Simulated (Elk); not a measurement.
# Magnetic state of CrSBr from several starts

A self-consistent run ends on one state, which hangs on the start. Several orders of CrSBr are started in Elk and their energies compared.

Calculated with Elk 11.2.3 (patched build); PBE with U = 3.50 eV on Cr d; all-electron APW+lo, Dirac cores, scalar-relativistic bands.

Experimental background.

“Dynamic Magnetic Crossover at the Origin of the Hidden-Order in van der Waals Antiferromagnet CrSBr” (2022, arxiv:2203.11785) reports for CrSBr, orthorhombic FeOCl-type, by neutron powder diffraction, Rietveld (ground CVT-grown single crystals, 1.8 K): moment (ordered moment per Cr) 3.09 ± 0.01 μB.

### Step 1. Starting point

The structure is orthorhombic, space group Pmmn (No. 59). The conventional cell has a = 3.540 Å, b = 4.755 Å, c = 8.394 Å, α = 90.00°, β = 90.00°, γ = 90.00°. Cr has 4 S at 2.39 to 2.42 Å and 2 Br at 2.51 Å nearest. S has 4 Cr at 2.39 to 2.42 Å nearest. Nearest to Br lie 2 Cr at 2.51 Å. Farther neighbours and most contacts between anions are not listed.

As a file:

```cif
data_structure
_symmetry_space_group_name_H-M 'P 1'
_symmetry_Int_Tables_number 1
_cell_length_a 3.5405
_cell_length_b 4.7555
_cell_length_c 8.3940
_cell_angle_alpha 90.000
_cell_angle_beta 90.000
_cell_angle_gamma 90.000
_cell_volume 141.33
loop_
_atom_site_label
_atom_site_type_symbol
_atom_site_fract_x
_atom_site_fract_y
_atom_site_fract_z
_atom_site_occupancy
Cr1 Cr 0.50000 0.00000 0.87874 1
Cr2 Cr 0.00000 0.50000 0.12126 1
S3 S 0.50000 0.50000 0.92950 1
S4 S 0.00000 0.00000 0.07050 1
Br5 Br 0.00000 0.00000 0.66596 1
Br6 Br 0.50000 0.50000 0.33404 1
```

The cell comes from a database of computed structures and need not be the stable phase.

### Step 2. Start 1: ferro ++

The parallel start comes first: it fits the smallest cell, keeps the most symmetry and shows whether parallel moments form. A Hubbard term is added for the open shell, at a value in common use.

Moments are seeded by fields in the spheres (the last three columns under atoms), set against the wanted direction and reduced each loop.

elk.in

```
tasks
  0

xctype
  20

rgkmax
  7.0

nempty
  8

swidth
  0.003675

reducebf
  0.6

epsengy
  1e-05

maxscl
  100

lmaxi
  3

spinpol
  .true.

sppath
  './'

avec
  6.69049246085 0.00000000000 0.00000000000
  0.00000000000 8.98653938987 0.00000000000
  0.00000000000 0.00000000000 15.86244112001

atoms
  3
  'Cr.in'
  2
  0.5000000000 0.0000000000 0.8787434000   0.000000 0.000000 -0.300000
  0.0000000000 0.5000000000 0.1212566000   0.000000 0.000000 -0.300000
  'S.in'
  2
  0.5000000000 0.5000000000 0.9295014300   0.000000 0.000000 0.000000
  0.0000000000 0.0000000000 0.0704985700   0.000000 0.000000 0.000000
  'Br.in'
  2
  0.0000000000 0.0000000000 0.6659578600   0.000000 0.000000 0.000000
  0.5000000000 0.5000000000 0.3340421400   0.000000 0.000000 0.000000

ngridk
  8 6 4

dft+u
  1 1
  1 2 0.128623 0.000000
```

The run is started by

```sh
OMP_NUM_THREADS=4 elk
```

Numbers of over 12 decimals in the logs are rounded to 6 here.

Output:

```text
Warning(init1): few empty states an atom for a second variation :    8.000000000
 they are its basis, with spin, DFT+U, afieldc (12 by default), in Hartree-Fock and RDMFT; 30 and more for pressures
Warning(gndstate): core states of species 2 leak from the muffin-tin :   0.1066851255E-03
Warning(gndstate): forces or DFT+U at lmaxo under 8 : 6
  [figures from our tests cut]: type lmaxo 8 and lmaxapw 10

--- INFO.OUT ---
┌─────────────────────────┐
│ Elk code version 11.2.3 │
└─────────────────────────┘

All units are atomic (Hartree, Bohr, etc.)

┌─────────────────────────────────────────────────┐
│ Ground-state run starting from atomic densities │
└─────────────────────────────────────────────────┘

Lattice vectors :
   6.690492461       0.000000000       0.000000000
   0.000000000       8.986539390       0.000000000
   0.000000000       0.000000000       15.86244112

Reciprocal lattice vectors :
  0.9391214987       0.000000000       0.000000000
   0.000000000      0.6991774069       0.000000000
   0.000000000       0.000000000      0.3961045630

Unit cell volume      :    953.7193430
Brillouin zone volume :   0.2600872209

Muffin-tin inner radius fraction :   0.1000000000E-01

Nuclei treated as point charges

Species : 1 (Cr)
 parameters loaded from : Cr.in
 name : chromium
 nuclear charge    :   -24.00000000
 electronic charge :    24.00000000
 atomic mass :    94783.09202
 muffin-tin radius :    2.317752789
 number of radial points in muffin-tin :    993
 inner part over the whole radius :   0.9960200686E-02
 number on inner part of muffin-tin    :    699
 approximate nuclear radius :   0.6987106690E-04
 number of mesh points to nuclear radius :    329
 atomic positions (lattice), magnetic fields (Cartesian) :
  1 :   0.25000000  0.25000000  0.37874340    0.00000000  0.00000000 -0.30000000
  2 :  -0.25000000 -0.25000000 -0.37874340    0.00000000  0.00000000 -0.30000000

Species : 2 (S)
 parameters loaded from : S.in
 name : sulphur
 nuclear charge    :   -16.00000000
 electronic charge :    16.00000000
 atomic mass :    58450.91931
 muffin-tin radius :    2.138473664
 number of radial points in muffin-tin :    793
 inner part over the whole radius :   0.9975579363E-02
 number on inner part of muffin-tin    :    554
 approximate nuclear radius :   0.6195814986E-04
 number of mesh points to nuclear radius :    251
 atomic positions (lattice), magnetic fields (Cartesian) :
  1 :   0.25000000 -0.25000000  0.42950143    0.00000000  0.00000000  0.00000000
  2 :  -0.25000000  0.25000000 -0.42950143    0.00000000  0.00000000  0.00000000

Species : 3 (Br)
 parameters loaded from : Br.in
 name : bromine
 nuclear charge    :   -35.00000000
 electronic charge :    35.00000000
 atomic mass :    145656.0816
 muffin-tin radius :    2.384437191
 number of radial points in muffin-tin :    993
 inner part over the whole radius :   0.9952922933E-02
 number on inner part of muffin-tin    :    703
 approximate nuclear radius :   0.7858070945E-04
 number of mesh points to nuclear radius :    344
 atomic positions (lattice), magnetic fields (Cartesian) :
  1 :  -0.25000000  0.25000000  0.16595786    0.00000000  0.00000000  0.00000000
  2 :   0.25000000 -0.25000000 -0.16595786    0.00000000  0.00000000  0.00000000

Total number of atoms per unit cell :    6
Total muffin-tin volume :    299.8094807
 ratio of muffin-tin to unit cell volume :   0.3143581840

Spin treatment :
 spin-polarised
 global magnetic field (Cartesian) :    0.000000000       0.000000000       0.000000000
 collinear magnetisation in z-direction

Number of Bravais lattice symmetries :    8
Number of crystal symmetries         :    8
Crystal has inversion symmetry
Real symmetric eigensolver will be used

k-point grid :      8     6     4
k-point offset :    0.000000000       0.000000000       0.000000000
k-point set is reduced with full crystal symmetry group
Total number of k-points :       60

Muffin-tin radius times maximum |G+k| :    7.000000000
 using average radius
Maximum |G+k| for APW functions       :    3.069877587
Maximum (1/2)|G+k|²                   :    4.712074200
Maximum |G| for potential and density :    12.00000000
Constant for pseudocharge density :    7
 order of it for each species :   14  14  14
 order of it for pair densities of each species (exact exchange by exxq0 0: 14) :   10   8  11
Radial integration step length :    1

G-vector grid sizes :     27    35    63
Number of G-vectors :    27815

Maximum angular momentum used for
 APW functions            :    8
 outer part of muffin-tin :    6
 inner part of muffin-tin :    3

Total nuclear charge    :   -150.0000000
Total core charge       :    76.00000000
Total valence charge    :    74.00000000
Total excess charge     :    0.000000000
Total electronic charge :    150.0000000

Effective Wigner radius, rₛ :    1.149247517

Number of empty states         :     48
Total number of valence states :    172
Total number of core states    :     76

Third-order local-orbitals added for an l without core states : T
Total number of local-orbitals :     96

Exchange-correlation functional :     20     0     0
 Perdew-Burke-Ernzerhof, Phys. Rev. Lett. 77, 3865 (1996)
 gradient requirement :    1
 generalised gradient approximation (GGA)

DFT+U calculation
 fully localised limit (FLL)
 see Phys. Rev. B 52, R5467 (1995)
 species : 1 (Cr), l = 2, U =   0.12862300, J =   0.00000000

Smearing type :    3
 Fermi-Dirac
Smearing width :   0.3675000000E-02
Effective electronic temperature (K) :    1160.473216

Mixing type :    3
 Broyden mixing, J. Phys. A: Math. Gen. 17, L317 (1984)

Kohn-Sham potential initialised from atomic data

┌──────────────────────────────┐
│ Self-consistent loop started │
└──────────────────────────────┘

┌─────────────────┐
│ Loop number : 1 │
└─────────────────┘

Energies :
 Fermi                       :     0.92478959652152E-01
 sum of occupied eigenvalues :     -4721.6128937124
 electron kinetic            :      8262.4439707742
 core electron kinetic       :      7573.6374099144
 Coulomb                     :     -16044.051999110
 Coulomb potential           :     -12561.687628720
 nuclear-nuclear             :     -932.99802605190
 electron-nuclear            :     -17680.323946863
 Hartree                     :      2569.2699738049
 Madelung                    :     -9763.2081847495
 xc potential                :     -422.17068194908
 xc effective B-field        :    -0.235647
 external B-field            :      0.000000
 exchange                    :     -325.60205285083
 correlation                 :     -6.833324
 DFT+U                       :     0.218201
 electron entropic           :    -0.55753545256948E-02
[...]
Coulomb                     :     -16045.233279603
 Coulomb potential           :     -12561.105722807
 nuclear-nuclear             :     -932.99802605190
 electron-nuclear            :     -17683.274041611
 Hartree                     :      2571.0387880600
 Madelung                    :     -9764.6804181996
 xc potential                :     -411.68652934926
 xc effective B-field        :    -0.306792
 external B-field            :      0.000000
 exchange                    :     -325.77426539104
 correlation                 :     -6.825051
 DFT+U                       :     0.263659
 electron entropic           :    -0.60065147794164E-04
 total energy                :     -8126.0353022579
 (external B-field energy excluded from total)

Density of states at Fermi energy :   0.5792964700
 (states/Hartree/unit cell)

Estimated indirect band gap :   0.3267871291E-01
 from k-point 41 to k-point 1
Estimated direct band gap   :   0.3572406164E-01
 at k-point 41

Charges :
 core                        :    76.00000000
 valence                     :    74.00000000
 interstitial                :    9.878259768
 muffin-tins (core leakage)
  species : 1 (Cr)
   atom 1                    :    21.56642519     ( -0.2214570358E-06)
   atom 2                    :    21.56642519     ( -0.2214570358E-06)
  species : 2 (S)
   atom 1                    :    14.87564535     (  0.1052278372E-03)
   atom 2                    :    14.87564535     (  0.1052278372E-03)
  species : 3 (Br)
   atom 1                    :    33.61879957     (  0.2550416576E-04)
   atom 2                    :    33.61879957     (  0.2550416576E-04)
 total in muffin-tins        :    140.1217402
 total calculated charge     :    149.9999809
 total charge                :    150.0000000
 error                       :   0.1906167560E-04

Moments :
 interstitial                :   0.7595759868
 muffin-tins
  species : 1 (Cr)
   atom 1                    :    2.556358365
   atom 2                    :    2.556358365
  species : 2 (S)
   atom 1                    :   0.3081825789E-01
   atom 2                    :   0.3081825789E-01
  species : 3 (Br)
   atom 1                    :   0.3218009202E-01
   atom 2                    :   0.3218009202E-01
 total in muffin-tins        :    5.238713430
 total moment                :    5.998289417

RMS change in Kohn-Sham potential (target) :    4.150613405     (  0.1000000000E-05)
Absolute change in total energy (target)   :    12.20452284     (  0.1000000000E-04)

[... loops 3 to 21 left out ...]

┌──────────────────┐
│ Loop number : 22 │
└──────────────────┘

Energies :
 Fermi                       :     0.116923
 sum of occupied eigenvalues :     -4709.5362473954
 electron kinetic            :      8273.1797496132
 core electron kinetic       :      7572.2660766730
 Coulomb                     :     -16053.380583710
 Coulomb potential           :     -12549.368369431
 nuclear-nuclear             :     -932.99802605190
 electron-nuclear            :     -17711.238859356
 Hartree                     :      2590.8563016978
 Madelung                    :     -9778.6963989946
 xc potential                :     -432.95224150619
 xc effective B-field        :    -0.395385
 external B-field            :      0.000000
 exchange                    :     -326.78397395079
 correlation                 :     -6.834782
 DFT+U                       :     0.352570
 electron entropic           :    -0.41334371730414E-04
 total energy                :     -8113.4670610624
 (external B-field energy excluded from total)

Density of states at Fermi energy :   0.4280890084
 (states/Hartree/unit cell)

Estimated indirect band gap :   0.3611280176E-01
 from k-point 1 to k-point 25
Estimated direct band gap   :   0.3878454437E-01
 at k-point 1

Charges :
 core                        :    76.00000000
 valence                     :    74.00000000
 interstitial                :    9.321338287
 muffin-tins (core leakage)
  species : 1 (Cr)
   atom 1                    :    22.42400863     ( -0.2214591355E-06)
   atom 2                    :    22.42400863     ( -0.2214591355E-06)
  species : 2 (S)
   atom 1                    :    14.43129327     (  0.1066851328E-03)
   atom 2                    :    14.43129327     (  0.1066851328E-03)
  species : 3 (Br)
   atom 1                    :    33.48402896     (  0.2561646006E-04)
   atom 2                    :    33.48402896     (  0.2561646006E-04)
 total in muffin-tins        :    140.6786617
 total calculated charge     :    150.0002966
 total charge                :    150.0000000
 error                       :   0.2966077128E-03

Moments :
 interstitial                :   0.3571746043
 muffin-tins
  species : 1 (Cr)
   atom 1                    :    3.019457490
   atom 2                    :    3.019457490
  species : 2 (S)
   atom 1                    :  -0.1596616141
   atom 2                    :  -0.1596616141
  species : 3 (Br)
   atom 1                    :  -0.3844234829E-01
   atom 2                    :  -0.3844234829E-01
 total in muffin-tins        :    5.642707056
 total moment                :    5.999881661

RMS change in Kohn-Sham potential (target) :   0.9538156535E-06 (  0.1000000000E-05)
Absolute change in total energy (target)   :   0.5212397809E-05 (  0.1000000000E-04)

Convergence targets achieved

┌──────────────────┐
│ Loop number : 23 │
└──────────────────┘

Energies :
 Fermi                       :     0.116924
 sum of occupied eigenvalues :     -4709.5362944533
 electron kinetic            :      8273.1797244984
 core electron kinetic       :      7572.2660578024
 Coulomb                     :     -16053.380597090
 Coulomb potential           :     -12549.368372335
 nuclear-nuclear             :     -932.99802605190
 electron-nuclear            :     -17711.238883266
 Hartree                     :      2590.8563122276
 Madelung                    :     -9778.6964109225
 xc potential                :     -432.95226372189
 xc effective B-field        :    -0.395382
 external B-field            :      0.000000
 exchange                    :     -326.78397267159
 correlation                 :     -6.834782
 DFT+U                       :     0.352570
 electron entropic           :    -0.41327935606303E-04
 total energy                :     -8113.4670988871
 (external B-field energy excluded from total)

Density of states at Fermi energy :   0.4280098444
 (states/Hartree/unit cell)

Estimated indirect band gap :   0.3611437602E-01
 from k-point 1 to k-point 25
Estimated direct band gap   :   0.3878572321E-01
 at k-point 1

Charges :
 core                        :    76.00000000
 valence                     :    74.00000000
 interstitial                :    9.321338835
 muffin-tins (core leakage)
  species : 1 (Cr)
   atom 1                    :    22.42400896     ( -0.2214592474E-06)
   atom 2                    :    22.42400896     ( -0.2214592474E-06)
  species : 2 (S)
   atom 1                    :    14.43129238     (  0.1066851255E-03)
   atom 2                    :    14.43129238     (  0.1066851255E-03)
  species : 3 (Br)
   atom 1                    :    33.48402924     (  0.2561645724E-04)
   atom 2                    :    33.48402924     (  0.2561645724E-04)
 total in muffin-tins        :    140.6786612
 total calculated charge     :    150.0002966
 total charge                :    150.0000000
 error                       :   0.2966097467E-03

Moments :
 interstitial                :   0.3571809544
 muffin-tins
  species : 1 (Cr)
   atom 1                    :    3.019438948
   atom 2                    :    3.019438948
  species : 2 (S)
   atom 1                    :  -0.1596485567
   atom 2                    :  -0.1596485567
  species : 3 (Br)
   atom 1                    :  -0.3844004071E-01
   atom 2                    :  -0.3844004071E-01
 total in muffin-tins        :    5.642700700
 total moment                :    5.999881655

┌──────────────────────────────┐
│ Self-consistent loop stopped │
└──────────────────────────────┘

Warning : core states of species 2 leak from the muffin-tin :   0.1066851255E-03

Warning : forces or DFT+U at lmaxo under 8 : 6

Wrote STATE.OUT
```

Run time: 14 min. Hardware: 4 threads of Arm Neoverse V1, shared host; peak memory 0.53 GiB; 54 min of CPU time.

Spin moment in the muffin-tin sphere by atom:

| atom | spin moment in the muffin-tin sphere (μB) |
| --- | --- |
| Cr1 | 3.02 |
| Cr2 | 3.02 |
| S3 | -0.16 |
| S4 | -0.16 |
| Br5 | -0.04 |
| Br6 | -0.04 |

This step gave:

```
density of states at the Fermi level : 0.01573 states/eV/cell
moment between the spheres           : 0.3572 μB
magnetization                        : 6.000 μB
final state                          : ferromagnetic
```

After 23 cycles the largest moment stands at 3.02 μB.

(Part 1 of 2 ends here.)

[Logs and program files are shortened in this print: banners, set-up blocks, solver, clock and traceback lines can be left out without a mark of their own.]

[Logs are printed without paths, hosts, clocks, repeated set-up lines and the standing remarks that a program may print on its own settings, such as how far it seeks lower states.]

[Hosts, paths, dates, database ids (printed as entryN), source tags and the programs' standing remarks are cut or masked in the printed files.]

[Where a cell is said to come from a database of computed structures, the database is the Materials Project.]
